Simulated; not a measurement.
# YF3 (Pnma): H_F, q = 0

Wanted: the geometry of H_F at charge 0 in YF3 (Pnma), and the states that it brings. We take a cell of 64 host atoms with 1 F taken out and 1 H put in.

Calculated with an electronic-structure code; plane-wave PAW DFT, PBEsol; relaxation and single points of a defect supercell.

### Step 1. The structure

The cell holds 64 atoms: 16 Y, 47 F and 1 H. Cell: a = 9.320 Å, b = 9.320 Å, c = 8.738 Å, α = 90.0°, β = 90.0°, γ = 85.6°. It derives from YF3 (space group Pnma). Nearest the centre at fractional (0.363, 0.387, 0.545): H51 at 0.00 Å, Y37 at 2.28 Å, Y1 at 2.29 Å, Y5 at 2.50 Å, F15 at 2.57 Å, F31 at 2.57 Å, F41 at 2.76 Å, F58 at 2.76 Å.

Coordinates:

```xyz
64
Lattice="6.3310 6.8394 0.0000 -6.3310 6.8394 0.0000 0.0000 0.0000 8.7381" Properties=species:S:1:pos:R:3 pbc="T T T"
Y    -2.3368    5.1295    4.1010
Y     3.9943    5.1295    4.1010
Y    -0.8287    1.7098    1.9165
Y    -0.8287    8.5492    1.9165
Y     0.8287    5.1295    2.4525
Y     0.8287   11.9689    2.4525
Y    -3.9943    8.5492    0.2680
Y     2.3368    8.5492    0.2680
F     1.0450    2.9878    1.6515
F     1.0450    9.8272    1.6515
F     2.1205    3.8515    3.8360
F     2.1205   10.6909    3.8360
F    -2.1205    7.2712    0.5330
F     4.2105    7.2712    0.5330
F    -1.0450    6.4075    2.7175
F     5.2860    6.4075    2.7175
F    -3.0192    8.5492    2.5753
F     3.3118    8.5492    2.5753
F    -0.1463    5.1295    0.3908
F    -0.1463   11.9689    0.3908
F     0.1463    1.7098    3.9782
F     0.1463    8.5492    3.9782
F    -3.3118    5.1295    1.7937
F     3.0192    5.1295    1.7937
F    -5.2860    7.2712    1.6515
F     1.0450    7.2712    1.6515
F    -4.2105    6.4075    3.8360
F     2.1205    6.4075    3.8360
F    -2.1205    2.9878    0.5330
F    -2.1205    9.8272    0.5330
F    -1.0450    3.8515    2.7175
F    -1.0450   10.6909    2.7175
Y    -2.3368    5.1295    8.4700
Y     3.9943    5.1295    8.4700
Y    -0.8287    1.7098    6.2855
Y    -0.8287    8.5492    6.2855
Y     0.8287    5.1295    6.8216
Y     0.8287   11.9689    6.8216
Y    -3.9943    8.5492    4.6370
Y     2.3368    8.5492    4.6370
F     1.0450    2.9878    6.0206
F     1.0450    9.8272    6.0206
F     2.1205    3.8515    8.2051
F     2.1205   10.6909    8.2051
F    -2.1205    7.2712    4.9020
F     4.2105    7.2712    4.9020
F    -1.0450    6.4075    7.0865
F     5.2860    6.4075    7.0865
F    -3.0192    8.5492    6.9444
F     3.3118    8.5492    6.9444
H    -0.1463    5.1295    4.7598
F    -0.1463   11.9689    4.7598
F     0.1463    1.7098    8.3472
F     0.1463    8.5492    8.3472
F    -3.3118    5.1295    6.1627
F     3.0192    5.1295    6.1627
F    -5.2860    7.2712    6.0206
F     1.0450    7.2712    6.0206
F    -4.2105    6.4075    8.2051
F     2.1205    6.4075    8.2051
F    -2.1205    2.9878    4.9020
F    -2.1205    9.8272    4.9020
F    -1.0450    3.8515    7.0865
F    -1.0450   10.6909    7.0865
```

The host's dielectric constants go in as inputs: (2.82, 2.74, 2.68) for the electrons alone, (10.04, 9.91, 15.72) with the ions, from a response run on this crystal (DFPT, PBEsol) at that run's own cell.

The cell's shortest repeat is 8.7 Å.

### Step 2. Geometry, PBEsol

Random displacements of about 0.05 Å break the site symmetry at the start, so that the relaxation can reach a distorted minimum if there is one. Forces are taken at one point at (¼, ¼, ¼).

q0.relax/input.yaml reads:

```yaml
crystal:
  lattice:
    - [6.33103595, 6.83936158, 0.0]
    - [-6.33103595, 6.83936158, 0.0]
    - [0.0, 0.0, 4.36903083]
  atoms:
    - { symbol: "Y", position: [0.19045052, 0.55954948, 0.93865484] }
    - { symbol: "Y", position: [0.69045052, 0.05954948, 0.93865484] }
    - { symbol: "Y", position: [0.05954948, 0.19045052, 0.43865484] }
    - { symbol: "Y", position: [0.55954948, 0.69045052, 0.43865484] }
    - { symbol: "Y", position: [0.44045052, 0.30954948, 0.56134516] }
    - { symbol: "Y", position: [0.94045052, 0.80954948, 0.56134516] }
    - { symbol: "Y", position: [0.30954948, 0.94045052, 0.06134516] }
    - { symbol: "Y", position: [0.80954948, 0.44045052, 0.06134516] }
    - { symbol: F, position: [0.30095837, 0.13589913, 0.3780092] }
    - { symbol: F, position: [0.80095837, 0.63589913, 0.3780092] }
    - { symbol: F, position: [0.44904163, 0.11410087, 0.8780092] }
    - { symbol: F, position: [0.94904163, 0.61410087, 0.8780092] }
    - { symbol: F, position: [0.36410087, 0.69904163, 0.1219908] }
    - { symbol: F, position: [0.86410087, 0.19904163, 0.1219908] }
    - { symbol: F, position: [0.38589913, 0.55095837, 0.6219908] }
    - { symbol: F, position: [0.88589913, 0.05095837, 0.6219908] }
    - { symbol: F, position: [0.38655222, 0.86344778, 0.58945129] }
    - { symbol: F, position: [0.88655222, 0.36344778, 0.58945129] }
    - { symbol: F, position: [0.36344778, 0.38655222, 0.08945129] }
    - { symbol: F, position: [0.86344778, 0.88655222, 0.08945129] }
    - { symbol: F, position: [0.13655222, 0.11344778, 0.91054871] }
    - { symbol: F, position: [0.63655222, 0.61344778, 0.91054871] }
    - { symbol: F, position: [0.11344778, 0.63655222, 0.41054871] }
    - { symbol: F, position: [0.61344778, 0.13655222, 0.41054871] }
    - { symbol: F, position: [0.11410087, 0.94904163, 0.3780092] }
    - { symbol: F, position: [0.61410087, 0.44904163, 0.3780092] }
    - { symbol: F, position: [0.13589913, 0.80095837, 0.8780092] }
    - { symbol: F, position: [0.63589913, 0.30095837, 0.8780092] }
    - { symbol: F, position: [0.05095837, 0.38589913, 0.1219908] }
    - { symbol: F, position: [0.55095837, 0.88589913, 0.1219908] }
    - { symbol: F, position: [0.19904163, 0.36410087, 0.6219908] }
    - { symbol: F, position: [0.69904163, 0.86410087, 0.6219908] }
  supercell: [1, 1, 2]
  defects: [{ substitution: { at: 50, symbol: H } }]
basis:
  ecutwfc: 420
  xc_grid: 2
hamiltonian:
  xc: pbesol
kpoints:
  mp_grid: { grid: [1, 1, 1], shift: [0.25, 0.25, 0.25] }
scf:
  occupations: { method: fixed }
  max_iter: 100
output:
  forces: true
  charged_corrections: { epsilon: [2.82, 2.74, 2.68], static_epsilon: [10.04, 9.91, 15.72] }
relax:
  f_tol: 0.02
  max_steps: 80
  random_displacement: { amplitude: 0.05, seed: 4977 }
checkpoint:
  write: "../q0.relax.run"
  compress: false
  write_wavefunctions: true
  write_every: 100000
```

The run is started by

```
> dft run input.yaml --threads 4 --pin off --max-ram 7536MiB --backend cpu --events-out ev --progress --plain --runs-dir out
```

Numbers of over 12 decimals in the logs are rounded to 6 here.

Log:

```text
[... repeated set-up lines and file paths are left out, and long positions are rounded to six places ...]
Engine: dft, aarch64-unknown-linux-gnu
Pseudopotentials: kind: paw
Pseudopotential: Y, paw, valence charge 11, recommended cutoff 420 eV (normal), Y.paw
Pseudopotential: F, paw, valence charge 7, recommended cutoff 420 eV (normal), F.paw
Pseudopotential: H, paw, valence charge 1, recommended cutoff 420 eV (normal), H.paw
Functional definition: PBEsol
  exchange = pbesol_x
  correlation = pbesol_c
Crystal: 64 atoms, lattice volume = 756.720 Å³
Basis set: ecut = 420 eV, 14795 PW (Γ), exchange–correlation on 128×128×120 points (8 copies of the dense FFT grid, shifted against one another)
Bands: 317, of which v1, the nominal top of the filled ones, is band 253 counted from 1 (252 counted from 0)
Symmetry: 1 space group operations
k-points: 1
Non-local potential: Y, projectors of the file, l = 0: 3, l = 1: 2, l = 2: 2, l = 3: 1
Non-local potential: F, projectors of the file, l = 0: 2, l = 1: 2, l = 2: 1
Non-local potential: H, projectors of the file, l = 0: 2, l = 1: 1
PAW form: soft (Blöchl's): semilocal exchange-correlation on the pseudo side does not see the compensation charge
PAW frozen core: Y, regenerated for the run's functional, and the local potential with it (the file was generated under x = pbe(κ = 0.804, μ = 0.219515), c = pbe(β = 0.066725))
PAW frozen core: F, regenerated for the run's functional, and the local potential with it (the file was generated under x = pbe(κ = 0.804, μ = 0.219515), c = pbe(β = 0.066725))
PAW one-centre angular grid: Y, 590 points (default); XC on 64 Gauss nodes
PAW one-centre angular grid: F, 110 points (default); XC on 64 Gauss nodes
PAW one-centre angular grid: H, 110 points (default); XC on 64 Gauss nodes
Initial density: superposition of atomic densities (neutral atoms: chi_scale 0, normalization atom), corrected by the library's trained network
Initial wavefunctions: pseudopotential atomic-orbital guess
Functional: x = pbesol(κ = 0.804, μ = 0.123457), c = pbesol(β = 0.046)
SCF iter   1: F=—  HF=-98486.891054 eV  |F-HF|=—  |Δ(HF+E_count)|=         —  Δρ=1.72e-2  dr2=1.41e0  ethr=1.77e-3  ⟨swp⟩=4.0  Hψ=870  notcnv=0  defer=62
preconditioner: auto → Resta (q_TF=auto, 2.551 Å⁻¹)  ε∞=3.8  [insulator: Δε(μ)=5.475 eV  Ē_g=17.524 eV  n_scr=218 (ndim 8)  ℏωp=29.4 eV  f_vac=0.031  ε∞_Penn≈3.8]
SCF iter   2: F=—  HF=-98486.506690 eV  |F-HF|=—  |Δ(HF+E_count)|=   3.84e-1  Δρ=2.94e-3  dr2=2.28e-2  ethr=2.79e-4  ⟨swp⟩=2.0  Hψ=482  notcnv=0  defer=62
SCF iter   3: F=—  HF=-98486.508006 eV  |F-HF|=—  |Δ(HF+E_count)|=   1.32e-3  Δρ=1.24e-3  dr2=6.50e-3  ethr=4.51e-6  ⟨swp⟩=2.0  Hψ=404  notcnv=0  defer=62
SCF iter   4: F=—  HF=-98486.511587 eV  |F-HF|=—  |Δ(HF+E_count)|=   3.58e-3  Δρ=2.45e-4  dr2=3.10e-4  ethr=1.29e-6  ⟨swp⟩=3.0  Hψ=516  notcnv=0  defer=62
SCF iter   5: F=—  HF=-98486.511650 eV  |F-HF|=—  |Δ(HF+E_count)|=   6.26e-5  Δρ=8.69e-5  dr2=3.97e-5  ethr=6.13e-8  ⟨swp⟩=2.0  Hψ=514  notcnv=0  defer=62
SCF iter   6: F=-98486.511666 eV  HF=-98486.511665 eV  |F-HF|=1.49e-6  |Δ(HF+E_count)|=   1.53e-5  Δρ=1.45e-5  dr2=1.74e-6  ethr=1.98e-9  ⟨swp⟩=4.0  Hψ=930  notcnv=0
SCF 1 converged in 6 iterations: F = -98486.511666 eV  dr2 = 1.74e-6
  greatest PAW one-centre occupation: 0.993 electrons in one spin orbital (limit 2), on the Y atom at site 37 (counted from 0), in its partial waves of l = 0
relax step   1: F+E_penalty+E_count = -98486.51166631 eV  Δ(F+E_penalty+E_count) = +0.000e0 eV  max|allowed force component| = 8.474e-1 eV/Å  Δτ_max = 0.0000 Å  (6 SCF iters, dr2 threshold 1.00e-5 eV, accepted)
[... the SCF cycles and remarks between the steps are left out from here to the last step ...]
relax step   2: F+E_penalty+E_count = -98486.95662454 eV  Δ(F+E_penalty+E_count) = -4.450e-1 eV  max|allowed force component| = 4.612e-1 eV/Å  Δτ_max = 0.1872 Å  (6 SCF iters, dr2 threshold 4.49e-5 eV, accepted)
relax step   3: F+E_penalty+E_count = -98487.16041655 eV  Δ(F+E_penalty+E_count) = -2.038e-1 eV  max|allowed force component| = 1.396e-1 eV/Å  Δτ_max = 0.1462 Å  (6 SCF iters, dr2 threshold 1.33e-5 eV, accepted)
relax step   4: F+E_penalty+E_count = -98487.16468825 eV  Δ(F+E_penalty+E_count) = -4.272e-3 eV  max|allowed force component| = 4.966e-2 eV/Å  Δτ_max = 0.0272 Å  (5 SCF iters, dr2 threshold 1.78e-6 eV, accepted)
SCF iter   1: F=—  HF=-98487.164682 eV  |F-HF|=—  |Δ(HF+E_count)|=         —  Δρ=3.80e-4  dr2=1.14e-3  ethr=2.32e-6  ⟨swp⟩=5.0  Hψ=575  notcnv=0  defer=62
SCF iter   2: F=—  HF=-98487.164394 eV  |F-HF|=—  |Δ(HF+E_count)|=   2.89e-4  Δρ=1.86e-4  dr2=2.87e-4  ethr=2.26e-7  ⟨swp⟩=2.0  Hψ=339  notcnv=0  defer=60
SCF iter   3: F=—  HF=-98487.164299 eV  |F-HF|=—  |Δ(HF+E_count)|=   9.43e-5  Δρ=4.24e-5  dr2=1.07e-5  ethr=5.68e-8  ⟨swp⟩=3.0  Hψ=450  notcnv=0  defer=58
SCF iter   4: F=—  HF=-98487.165352 eV  |F-HF|=—  |Δ(HF+E_count)|=   1.05e-3  Δρ=2.19e-5  dr2=2.37e-6  ethr=2.12e-9  ⟨swp⟩=2.0  Hψ=512  notcnv=0  defer=58
SCF iter   5: F=—  HF=-98487.165352 eV  |F-HF|=—  |Δ(HF+E_count)|=   4.23e-7  Δρ=4.68e-6  dr2=1.52e-7  ethr=4.69e-10  ⟨swp⟩=2.0  Hψ=401  notcnv=0  defer=58
SCF iter   6: F=-98487.165352 eV  HF=-98487.165352 eV  |F-HF|=1.95e-8  |Δ(HF+E_count)|=   4.39e-8  Δρ=2.47e-6  dr2=2.85e-8  ethr=1.98e-11  ⟨swp⟩=4.0  Hψ=827  notcnv=0
SCF 5 converged in 6 iterations: F = -98487.165352 eV  dr2 = 2.85e-8
relax step   5: F+E_penalty+E_count = -98487.16535172 eV  Δ(F+E_penalty+E_count) = -6.635e-4 eV  max|allowed force component| = 1.925e-2 eV/Å  Δτ_max = 0.0083 Å  (6 SCF iters, accepted)
NSCF: frozen V_eff on 1 k-points
the band table was solved once a step of the walk had ended and its energy, with any forces and stress, was formed, with the checks that follow a solve (1344 applications of the Hamiltonian). They found nothing against the state; [...]
SCF converged after 6 iterations
Free energy (F): -98487.165352 eV
Harris-Foulkes:  -98487.165352 eV  (|F-HF|=1.95e-8)
Internal energy: -98487.165352 eV  (E = F + TS)
E sigma→0 (E₀):  -98487.165352 eV
Fermi energy:    7.496905 eV
--- Per-component energies (eV) ---
  E_band       = -2578.740848
  E_kinetic    = 14606.613400
  E_local      = -32617.515530  (includes V_loc(G=0)·N_el)
  E_nonlocal   = 4283.619760
  E_hartree    = 11553.973575
  E_xc         = -6482.050536
  E_vxc        = -7989.125204  (∫ρ·V_xc dr)
  E_paw        = -53479.849966  (= ΣΔE_a)
  E_vpaw       = -3970.371131  (= ΣTr[D̂ρ^β])
  E_aug_tail   = 0.095106  (compensation charges beyond the density's cutoff)
  E_ewald      = -36356.426330
  E_core_change = 4.375168  (= ΣΔE_core)
  E_smearing   = -0.000000  (= −TS)
  E_closure    = -0.000000  (closes the sum)
  Σ components = -98487.165352   (vs F -98487.165352, Δ=0.00e0)
--- Forces (eV/Å), atoms counted from 1 ---
  atom   1  Y      0.00813267     0.00080428    -0.00157020
  atom   2  Y     -0.00837068    -0.00046162    -0.00157113
  [... 2 atoms left out ...]
  atom   5  Y     -0.00209354     0.00042272     0.00862516
  [... 5 atoms left out ...]
  atom  11  F     -0.00173613    -0.00147277    -0.00039229
  [... 3 atoms left out ...]
  atom  15  F     -0.00062848     0.00108199    -0.00114280
  [... 12 atoms left out ...]
  atom  28  F     -0.00139846     0.00138172     0.00038213
  [... 2 atoms left out ...]
  atom  31  F     -0.00083644    -0.00145373    -0.00113165
  [... 5 atoms left out ...]
  atom  37  Y     -0.00576994    -0.00008403    -0.00768343
  [... 3 atoms left out ...]
  atom  41  F     -0.00250772    -0.00239924    -0.00090288
  [... 9 atoms left out ...]
  atom  51  H      0.00756101    -0.00032082    -0.00211969
  [... 6 atoms left out ...]
  atom  58  F     -0.00215809     0.00340855    -0.00041564
  [... 6 atoms left out ...]
  max |Σ_I F_I| component: 1.33e-5 eV/Å
--- Band table (eV) ---
  k-point 0: bands = ["-33.0679", "-33.0570", "-33.0498", "-33.0478", [... 309 left out ...] "15.4745", "15.5116", "15.5308", "15.5575"]
--- Relaxed structure (5 steps of the walk, 5 accepted, 0 SCFs on fresh bases) ---
  F+E_penalty+E_count = -98487.16535172 eV   max|allowed force component| = 1.925e-2 eV/Å
  atoms:
    - { symbol: Y, position: [0.190275, 0.558983, 0.470239] }
    - { symbol: Y, position: [0.689678, 0.059616, 0.469318] }
    [... 2 atoms left out ...]
    - { symbol: Y, position: [0.439716, 0.309573, 0.280823] }
    [... 5 atoms left out ...]
    - { symbol: F, position: [0.448069, 0.114437, 0.439046] }
    [... 3 atoms left out ...]
    - { symbol: F, position: [0.385538, 0.550239, 0.313462] }
    [... 12 atoms left out ...]
    - { symbol: F, position: [0.634870, 0.301223, 0.439019] }
    [... 2 atoms left out ...]
    - { symbol: F, position: [0.199022, 0.363782, 0.313340] }
    [... 5 atoms left out ...]
    - { symbol: Y, position: [0.439358, 0.309921, 0.780189] }
    [... 3 atoms left out ...]
    - { symbol: F, position: [0.300404, 0.137347, 0.687679] }
    [... 9 atoms left out ...]
    - { symbol: H, position: [0.362234, 0.386999, 0.543434] }
    [... 6 atoms left out ...]
    - { symbol: F, position: [0.611934, 0.448845, 0.687639] }
    [... 6 atoms left out ...]
```

It took 57 s on 4 threads of Arm Neoverse V1, shared host; peak memory 1.6 GiB.

Step by step:

| step | energy less that of the first step (eV) | largest force component (eV/Å) |
| --- | --- | --- |
| 1 | 0.0000 | 0.8474 |
| 2 | -0.4450 | 0.4612 |
| 3 | -0.6488 | 0.1396 |
| 4 | -0.6530 | 0.0497 |
| 5 | -0.6537 | 0.0193 |

The atoms that moved most (Å, from the sites as typed, ahead of the random displacement, the mean shift of all atoms taken out):

| atom | dx | dy | dz | length |
| --- | --- | --- | --- | --- |
| F15 | 0.008 | -0.003 | 0.021 | 0.022 |
| F31 | 0.007 | 0.003 | 0.020 | 0.021 |
| F58 | -0.007 | -0.011 | -0.013 | 0.018 |
| F41 | -0.007 | 0.011 | -0.012 | 0.018 |
| H51 | -0.005 | 0.000 | -0.012 | 0.013 |
| Y1 | 0.008 | 0.000 | 0.007 | 0.011 |
| F19 | -0.009 | 0.000 | 0.004 | 0.010 |
| F63 | 0.001 | 0.003 | -0.006 | 0.006 |

The largest force component ends at 0.0193 eV/Å, within the tolerance of 0.02 eV/Å. The energy fell by 0.65 eV, counted from the randomly displaced start.

Neighbours of H51 at the end:

| atom | distance (Å) |
| --- | --- |
| Y1 | 2.270 |
| Y37 | 2.288 |
| Y5 | 2.496 |
| F15 | 2.540 |
| F31 | 2.540 |
| F41 | 2.746 |
| F58 | 2.746 |
| F11 | 2.759 |
| F28 | 2.759 |
| F63 | 2.805 |
| F47 | 2.805 |

(Part 1 of 2 ends here.)

[Logs are printed without paths, hosts, clocks, repeated set-up lines and the standing remarks that a program may print on its own settings, such as how far it seeks lower states.]

[Hosts, paths, dates, database ids (printed as entryN), source tags and the programs' standing remarks are cut or masked in the printed files.]

[A defect's name tells the site on which it was built; relaxed atoms can leave that site.]

[For some hosts the program warned that the k-mesh of the response run may be too coarse for force constants and the static dielectric constant; such warnings are not shown here.]
